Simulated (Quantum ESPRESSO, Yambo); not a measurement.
Related calculations, starting from CsGeCl3 (R3m).

```cif
data_structure
_symmetry_space_group_name_H-M 'P 1'
_symmetry_Int_Tables_number 1
_cell_length_a 5.4619
_cell_length_b 5.4619
_cell_length_c 5.4619
_cell_angle_alpha 89.546
_cell_angle_beta 89.546
_cell_angle_gamma 89.546
_cell_volume 162.93
loop_
_atom_site_label
_atom_site_type_symbol
_atom_site_fract_x
_atom_site_fract_y
_atom_site_fract_z
_atom_site_occupancy
Cs1 Cs 0.99840 0.99840 0.99840 1
Ge2 Ge 0.51553 0.51553 0.51553 1
Cl3 Cl 0.49671 0.49671 0.94864 1
Cl4 Cl 0.49671 0.94864 0.49671 1
Cl5 Cl 0.94864 0.49671 0.49671 1
```

The cell and positions are those that the Materials Project relaxed with its own functionals (PBE, PBE+U or r2SCAN), before strain. Spin-orbit coupling is left out unless a run names it.

Gaps on the mesh. One mesh (4×4×4), Godby-Needs plasmon pole, 137 bands in every cell; hydrostatic strain per length. Fractional positions are the same in all cells, though this structure has free coordinates, so these are clamped-ion slopes. Program: Yambo 5.3.0.

```csv
run,strain (%),LDA gap (eV),G0W0 gap (eV)
-2 %,-2,1.772,3.265
+0 %,0,1.977,3.570
+1 %,1,2.061,3.713
+2 %,2,2.126,3.851
```

Question: Fit the last column against the strain by a parabola and predict the withheld run, -1 % (strain = -1). How good is the prediction?

A parabola y = a + b x + c x² by least squares on 4 rows; the slopes between neighbouring rows, +0.1525, +0.1433 and +0.1375 eV per %, show how far the series bends.

G0W0: 3.570 +0.1464 x −0.0030 x² eV, with an r.m.s. residual of 0.000 eV. It predicts 3.420 eV; the run gave 3.420 eV, a miss of +0.000 eV, 0 % of the range of the series. The prediction is good.

At zero strain the slopes are +89 (LDA) and +146 (G0W0) meV per %. A change of 1 % in length is 3 % in volume, so the volume deformation potential of this gap is 4.88 eV in G0W0.

Limits: not at the basis limit; no spin-orbit coupling.

Measured cost of this study's runs, whether or not they are used above (LDA, CsGeCl3, 5 atoms, k-mesh 4×4×4, cutoff 116 Ry), all on 8 MPI ranks of Arm Neoverse V2, shared host:

| program | run | bands | screening cutoff | frequencies | runs | wall time |
| --- | --- | --- | --- | --- | --- | --- |
| Quantum ESPRESSO's pw.x | SCF | – | – | – | 5 | 28 to 35 s each |
| Quantum ESPRESSO's pw.x | states at fixed density | 137 | – | – | 5 | 79 to 91 s each |

Each time is that of one step. Some steps read the files of earlier runs, which need not all be listed here.

[Paths, hosts, dates, memory and timing lines, banners, echoed tables and standing remarks are left out of the program output.]

[Logs are printed without paths, hosts, clocks, repeated set-up lines and the standing remarks that a program may print on its own settings, such as how far it seeks lower states.]

[Runs of the session that timed out or met a known fault of the program may be left out.]

[Hosts, paths, dates, database ids (printed as entryN), source tags and the programs' standing remarks are cut or masked in the printed files.]

[This study's Quantum ESPRESSO runs used version 7.5.]
